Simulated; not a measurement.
# Calculated records

```xyz
10
Lattice="4.020 0.000 0.000 0.000 4.020 0.000 0.000 0.000 9.920" Properties=species:S:1:pos:R:3 pbc="T T T" subject="CaBe2Ge2: unfolded bands" method="DFT, LDA, plane-wave PAW, default files, scalar-relativistic" program="unnamed code" settings="cutoff 420 eV, 8×8×4 k-mesh, Fermi-Dirac occupations, smearing width 0.05 eV, photon energies (21.2, 150, 900, 1486.7, 8047.8) eV, gaussian fwhm 0.6 eV, lorentzian fwhm at zero 0.05 eV, lorentzian slope 0.08 eV per eV, sample temperature 20 K, light unpolarised, analyser angle 90 deg from the beam (unpolarised) or the polarisation (linear), emission gaussian fwhm 0.8 eV, DOS k mesh 12×12×6, DOS method tetrahedron, spectral half width 0.1 eV, supercell matrix ([0, 1, 1], [1, 0, 1], [1, 1, 0]), primitive lattice ([-2.01, 2.01, 4.96], [2.01, -2.01, 4.96], [2.01, 2.01, -4.96]) Å, paw" cost="1 run, 13 s in all on 4 threads of Intel Xeon 6975P-C (Granite Rapids), shared host (the runs of this entry)" notes="At 1486.7 eV the valence spectrum has its highest listed peaks within 13 eV at 2.2 eV (Ge 4p) and 8.6 eV (Ge 4s), and the deeper Ge 3d line at 24.2 eV is higher still (without the spin–orbit splitting that a measurement shows)." least_gap_of_the_main_run_on_its_meshes_and_path="under 0.05 eV or none" weight_of_the_stored_levels_near_the_edges_6_ev_each_way_at_most_held_by_levels_of_under_half_a_state="17 %, in 6.0 levels a point" strongest_listed_peak_within_13_ev_of_the_zero_at_1486p7_ev="8.6 eV binding, mostly Ge 4s" strongest_listed_peak_within_13_ev_of_the_zero_at_21p2_ev="2.0 eV binding, mostly Ge 4p"
Ge    2.010    2.010    0.000
Ge    0.000    0.000    0.000
Ge    0.000    2.010    6.269
Ge    2.010    0.000    3.651
Ca    0.000    2.010    2.490
Ca    2.010    0.000    7.430
Be    2.010    2.010    4.960
Be    0.000    0.000    4.960
Be    0.000    2.010    8.849
Be    2.010    0.000    1.071
```

[Logs are printed without paths, hosts, clocks, repeated set-up lines and the standing remarks that a program may print on its own settings, such as how far it seeks lower states.]

[Hosts, paths, dates, database ids (printed as entryN), source tags and the programs' standing remarks are cut or masked in the printed files.]

[Maps of the electrostatic potential energy from the program leave out the sawtooth potential of an applied field or a dipole correction, so their vacuum need not be flat; work functions include it.]
